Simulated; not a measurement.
# BP (F-43m): P_i (6-fold void), q = 0, part 2 of 2

How does the lattice of BP (F-43m) respond to P_i (6-fold void) at charge 0, and which states lie at the filling edge? The model is a cell of 54 host atoms with 1 P put in.

Plane-wave PAW DFT, r2SCAN; relaxation and single points of a defect supercell.

So far. Step 2 (Relaxation, r2SCAN): Among the bonds that opened: P50–B3 1.96 to 3.05 Å.

**3. Levels and charges at this geometry**

Level of this step: plane-wave PAW DFT, r2SCAN; single point of a neutral defect supercell on the structure relaxed with r2SCAN; PAW set soft_1.

This run also reports how far each state near the gap is spread, and the spin density at the nuclei.

Input file q0_M1.point/input.yaml:

```yaml
crystal:
  checkpoint: "../q0_M1.relax.run"
  host: checkpoint
basis:
  ecutwfc: 500
  xc_grid: 2
hamiltonian:
  xc: r2scan
  pseudopotentials: { kind: paw, paw: { folder: soft_1 } }
kpoints:
  mp_grid: { grid: [2, 2, 2], shift: [0.5, 0.5, 0.5] }
magnetization:
  spin_polarized: true
  initial_magnetization: 1
  spin_locking: { lock_magnetization: hard }
scf:
  occupations: { method: fixed }
  max_iter: 100
output:
  forces: true
  eigenvalues: true
  charged_corrections:
    epsilon: 9.31
    static_epsilon: 9.42
    defect_position: [0.791667, 0.125, 0.291667]
  eigenstates: { localisation: true }
  populations: true
  efg: {}
checkpoint:
  read: "../q0_M1.relax.run"
  write: "../q0_M1.point.run"
  compress: false
  write_wavefunctions: false
  write_every: 100000
```

The run is started by

```bash
$ dft run input.yaml --threads 4 --pin off --max-ram 7536MiB --backend cpu --events-out ev --progress --plain --runs-dir out
```

Numbers of over 12 decimals in the logs are rounded to 6 here.

The log of the run:

```text
[...]
crystal.checkpoint: the structure is that of <dir>, a `relax` run, at its step 16: its result, under r2scan at a charge of 0 e; 55 atoms read, 0 with a starting moment; crystal.structure_sha256 for this input is
[...]
Crystal: 55 atoms, lattice volume = 630.129 Å³
Basis set: ecut = 500 eV, 16049 PW (Γ), exchange–correlation on 144×144×144 points (8 copies of the dense FFT grid, shifted against one another)
Bands: 166, of which v1, the nominal top of the filled ones, is band 111 counted from 1 (110 counted from 0)
Symmetry: 1 space group operations
[...]
k-points: 4 of 8 (time reversal used)
[...]
Stability of the state it starts from, as read at its close in the collinear treatment: not read, because the mixer in use, unlike msr1, does not test its closes by its own steps (another_mixer); its run was given moments
Starting moments: Σ|m| = 1 μB on 55 of 55 sites; this step starts from the density that it was given
[...]
SCF iter   1: F=—  HF=-25501.437179 eV  |F-HF|=—  |Δ(HF+E_count)|=         —  Δρ=4.29e-7 (↑4.22e-7 ↓4.29e-7)  dr2=4.20e-9  dr2_τ=1.42e-11  dr2_m=1.03e-11  M=1.000 μB ∫|m|=1.126 μB  β_m=1.20  ethr=6.03e-12  ⟨swp⟩=3.5  Hψ=3108  notcnv=0
[...]
SCF iter   2: F=-25501.437179 eV  HF=-25501.437179 eV  |F-HF|=8.48e-10  |Δ(HF+E_count)|=  7.46e-10  Δρ=3.27e-7 (↑3.24e-7 ↓3.27e-7)  dr2=2.37e-9  dr2_τ=7.96e-12  dr2_m=1.01e-12  M=1.000 μB ∫|m|=1.126 μB  ethr=1.90e-12  ⟨swp⟩=2.0  Hψ=2244  notcnv=0
SCF 1 converged in 2 iterations: F = -25501.437179 eV  dr2 = 2.37e-9
[...]
this state was not tested for a lower state beside it, because the mixer in use, unlike msr1, does not test its closes by its own steps (another_mixer; see scf.mixing.algorithm and scf.lower_state_search)
SCF converged after 2 iterations
Magnetization: 1.0000 μB (111.0000 up, 110.0000 down)
Absolute magnetization: 1.1288 μB (∫|ρ↑−ρ↓|, with the PAW one-centre terms)
[...]
Per-site moments (μB) at R_I (Å): [(0.020245, 0.779598), (-0.00075453, 0.805551), (0.021868, 0.761930), [... 52 left out ...]
Free energy (F): -25501.437179 eV
[...]
Internal energy: -25501.437179 eV  (E = F + TS)
E sigma→0 (E₀):  -25501.437179 eV
Fermi energy:    10.068421 (↑ 10.099683, ↓ 9.694259) eV
[...]
--- Forces (eV/Å), atoms counted from 1 ---
  atom   1  B     -0.00284749     0.00350481     0.00187042
  atom   2  P      0.00349935     0.00037421    -0.00148714
  atom   3  B      0.00041850    -0.00249792     0.00326041
  [... 3 atoms left out ...]
  atom   7  B     -0.00033255     0.00063751    -0.00241464
  [... 12 atoms left out ...]
  atom  20  P      0.00427816    -0.00220489     0.00273037
  [... 17 atoms left out ...]
  atom  38  P      0.00304288     0.00296822    -0.00066347
  atom  39  B      0.00079741    -0.00116108    -0.00112827
  [... 2 atoms left out ...]
  atom  42  P     -0.00191214    -0.00163442     0.00103049
  atom  43  B     -0.00022877     0.00033371     0.00014795
  [... 1 atom left out ...]
  atom  45  B     -0.00036838     0.00030532     0.00024741
  [... 4 atoms left out ...]
  atom  50  P     -0.00853206    -0.00110716    -0.00081625
  [... 4 atoms left out ...]
  atom  55  P      0.00866105     0.00156357    -0.00029401
  max |Σ_I F_I| component: 3.62e-3 eV/Å
--- PAW observables at the nuclei: V_zz in 10²¹ V/m², potentials from the cell's mean, atoms counted from 1 ---
  [... 4 lines on atoms farther from the defect left out ...]
  atom   3  B  V_zz =    -0.305447   η = 0.7708   by run symmetry: allowed
            electrostatic potential = -326.691563 V   contact ρ = 485.278404 e/Å³   contact ρ_s (e/Å³): all electrons +0.083691, valence +0.097752
  [... 6 lines on atoms farther from the defect left out ...]
  atom   7  B  V_zz =    -0.135533   η = 0.8117   by run symmetry: allowed
[...]
atom  20  P  V_zz =    -1.759609   η = 0.6441   by run symmetry: allowed
[...]
atom  38  P  V_zz =    -1.934836   η = 0.3669   by run symmetry: allowed
[...]
atom  39  B  V_zz =    -0.512684   η = 0.5311   by run symmetry: allowed
[...]
atom  42  P  V_zz =    +0.959490   η = 0.5559   by run symmetry: allowed
[...]
atom  43  B  V_zz =    +0.103798   η = 0.5342   by run symmetry: allowed
[...]
atom  45  B  V_zz =    -0.217416   η = 0.8255   by run symmetry: allowed
[...]
atom  50  P  V_zz =    +5.027637   η = 0.6392   by run symmetry: allowed
[...]
atom  55  P  V_zz =    -5.706642   η = 0.2841   by run symmetry: allowed
[...]
--- Band table (eV; the first three rows and the last of 8) ---
[...]
[... further k-points left out ...]
--- Löwdin populations: 55 sites ---
  site symbol       q [e]    m [muB]
     0      B      3.6363     0.0221
     1      P      4.2910    -0.0033
     2      B      3.6774     0.0408
  [... 3 atoms left out ...]
     6      B      3.6350     0.0057
  [... 12 atoms left out ...]
    19      P      4.2401     0.0188
  [... 17 atoms left out ...]
    37      P      4.2483     0.0073
    38      B      3.6347     0.0446
  [... 2 atoms left out ...]
    41      P      4.3056    -0.0010
    42      B      3.6360     0.0020
  [... 1 atom left out ...]
    44      B      3.6380    -0.0002
  [... 4 atoms left out ...]
    49      P      4.4691     0.4801
  [... 4 atoms left out ...]
    54      P      4.6314     0.0926
  spilling = 0.009400 (of n_electrons = 221.000000)
```

Run time: 24 s. Hardware: 4 threads of Intel Xeon 6975P-C (Granite Rapids), shared host; peak memory 3 GiB.

States next to the filling edge at the first k-point, on the run's own zero (eigenstates.tsv). The participation number counts the atoms that a state is spread over, of 55; bands count from 0.

| spin | band | energy (eV) | occupation | participation | largest share on | share |
| --- | --- | --- | --- | --- | --- | --- |
| down | 104 | 8.311 | 1.00 | 52.5 | B3 | 0.03 |
| down | 105 | 8.399 | 1.00 | 51.3 | B39 | 0.03 |
| down | 106 | 8.751 | 1.00 | 20.8 | P55 | 0.13 |
| down | 107 | 9.058 | 1.00 | 30.4 | P55 | 0.12 |
| down | 108 | 9.219 | 1.00 | 52.8 | B27 | 0.03 |
| down | 109 | 9.399 | 1.00 | 19.7 | P55 | 0.18 |
| down | 110 | 10.037 | 0.00 | 9.6 | P50 | 0.29 |
| down | 111 | 11.162 | 0.00 | 51.6 | P50 | 0.04 |
| down | 112 | 11.385 | 0.00 | 52.5 | P8 | 0.03 |
| down | 113 | 11.444 | 0.00 | 50.6 | B1 | 0.04 |
| down | 114 | 11.547 | 0.00 | 50.4 | P2 | 0.03 |
| up | 105 | 8.359 | 1.00 | 51.6 | P50 | 0.03 |
| up | 106 | 8.571 | 1.00 | 16.9 | P50 | 0.16 |
| up | 107 | 8.964 | 1.00 | 20.8 | P55 | 0.15 |
| up | 108 | 9.127 | 1.00 | 46.1 | P50 | 0.07 |
| up | 109 | 9.303 | 1.00 | 44.5 | P55 | 0.07 |
| up | 110 | 9.424 | 1.00 | 17.4 | P50 | 0.14 |
| up | 111 | 11.126 | 0.00 | 50.6 | P50 | 0.04 |
| up | 112 | 11.361 | 0.00 | 52.3 | P8 | 0.03 |
| up | 113 | 11.419 | 0.00 | 50.7 | B1 | 0.03 |
| up | 114 | 11.519 | 0.00 | 50.6 | P2 | 0.03 |
| up | 115 | 11.642 | 0.00 | 50.5 | P16 | 0.03 |

Löwdin populations of the atoms near the centre, and their excess over far atoms of the same element, which can also hold differences between inequivalent host sites (the log counts sites from 0):

| atom | distance from the centre (Å) | electrons | excess |
| --- | --- | --- | --- |
| P55 | 0.75 | 4.631 | 0.349 |
| B39 | 1.93 | 3.635 | -0.005 |
| B45 | 1.96 | 3.638 | -0.002 |
| B3 | 1.99 | 3.677 | 0.038 |
| P20 | 1.99 | 4.240 | -0.042 |
| P38 | 2.00 | 4.248 | -0.034 |
| P50 | 2.69 | 4.469 | 0.187 |
| P42 | 2.88 | 4.306 | 0.023 |

The largest moments in the atoms' spheres: P50 0.13, B39 0.03, P55 0.03, B9 0.02, B3 0.02, B1 0.02 μB.

Isotropic hyperfine couplings from the contact spin densities (Fermi contact term with core polarisation, no dipolar part), the largest:

| atom | isotope | distance from the centre (Å) | contact spin density (e/Å³) | A (MHz) |
| --- | --- | --- | --- | --- |
| P50 | 31P | 2.69 | 2.09 | 559.9 |
| P55 | 31P | 0.75 | 0.605 | 162.4 |
| P32 | 31P | 3.65 | 0.504 | 135.4 |
| P8 | 31P | 4.88 | 0.244 | 65.4 |
| P18 | 31P | 4.42 | 0.239 | 64.1 |
| P44 | 31P | 4.86 | 0.224 | 60.0 |
| P54 | 31P | 4.47 | 0.165 | 44.4 |
| B39 | 11B | 1.93 | 0.184 | 39.1 |
| B9 | 11B | 3.77 | 0.127 | 27.0 |
| B1 | 11B | 3.23 | 0.107 | 22.8 |

**4. Summary of results**

```
charge                                                                 : 0
total moment                                                           : 1.00 μB, locked in the input
energy gained in the first finished relaxation of this state as set up : 6.64 eV, from the start as set up
largest displacement from the places given at the start                : 0.90 Å
neighbours of P55                                                      : B 1.85, B 1.91, P 1.97, P 2.39, P 2.47, B 2.66, B 2.70 Å
states at the filling edge                                             : highest filled above lowest empty
```

At charge 0 the cell relaxes by 6.64 eV from its start (a figure that depends in part on that start) in its first finished relaxation; after the last one (r2SCAN) atoms stand up to 0.90 Å from the places given at the start. The energy fell by 6.638 eV from the randomly displaced start; against the sites as typed, P50 ends farthest off, by 0.90 Å, once the mean shift is taken out. P55 ends 0.75 Å from where it was put, so the defect's name tells the start alone. Under r2SCAN at a 2×2×2 shifted mesh, the highest filled level lies above the lowest empty one, over k-points or spin channels, which fixed occupations don't describe. What this leaves open: r2SCAN makes the gap too small and tends to spread out bound carriers.

[Logs are printed without paths, hosts, clocks, repeated set-up lines and the standing remarks that a program may print on its own settings, such as how far it seeks lower states.]

[Hosts, paths, dates, database ids (printed as entryN), source tags and the programs' standing remarks are cut or masked in the printed files.]

[A defect's name tells the site on which it was built; relaxed atoms can leave that site.]

[For some hosts the program warned that the k-mesh of the response run may be too coarse for force constants and the static dielectric constant; such warnings are not shown here.]
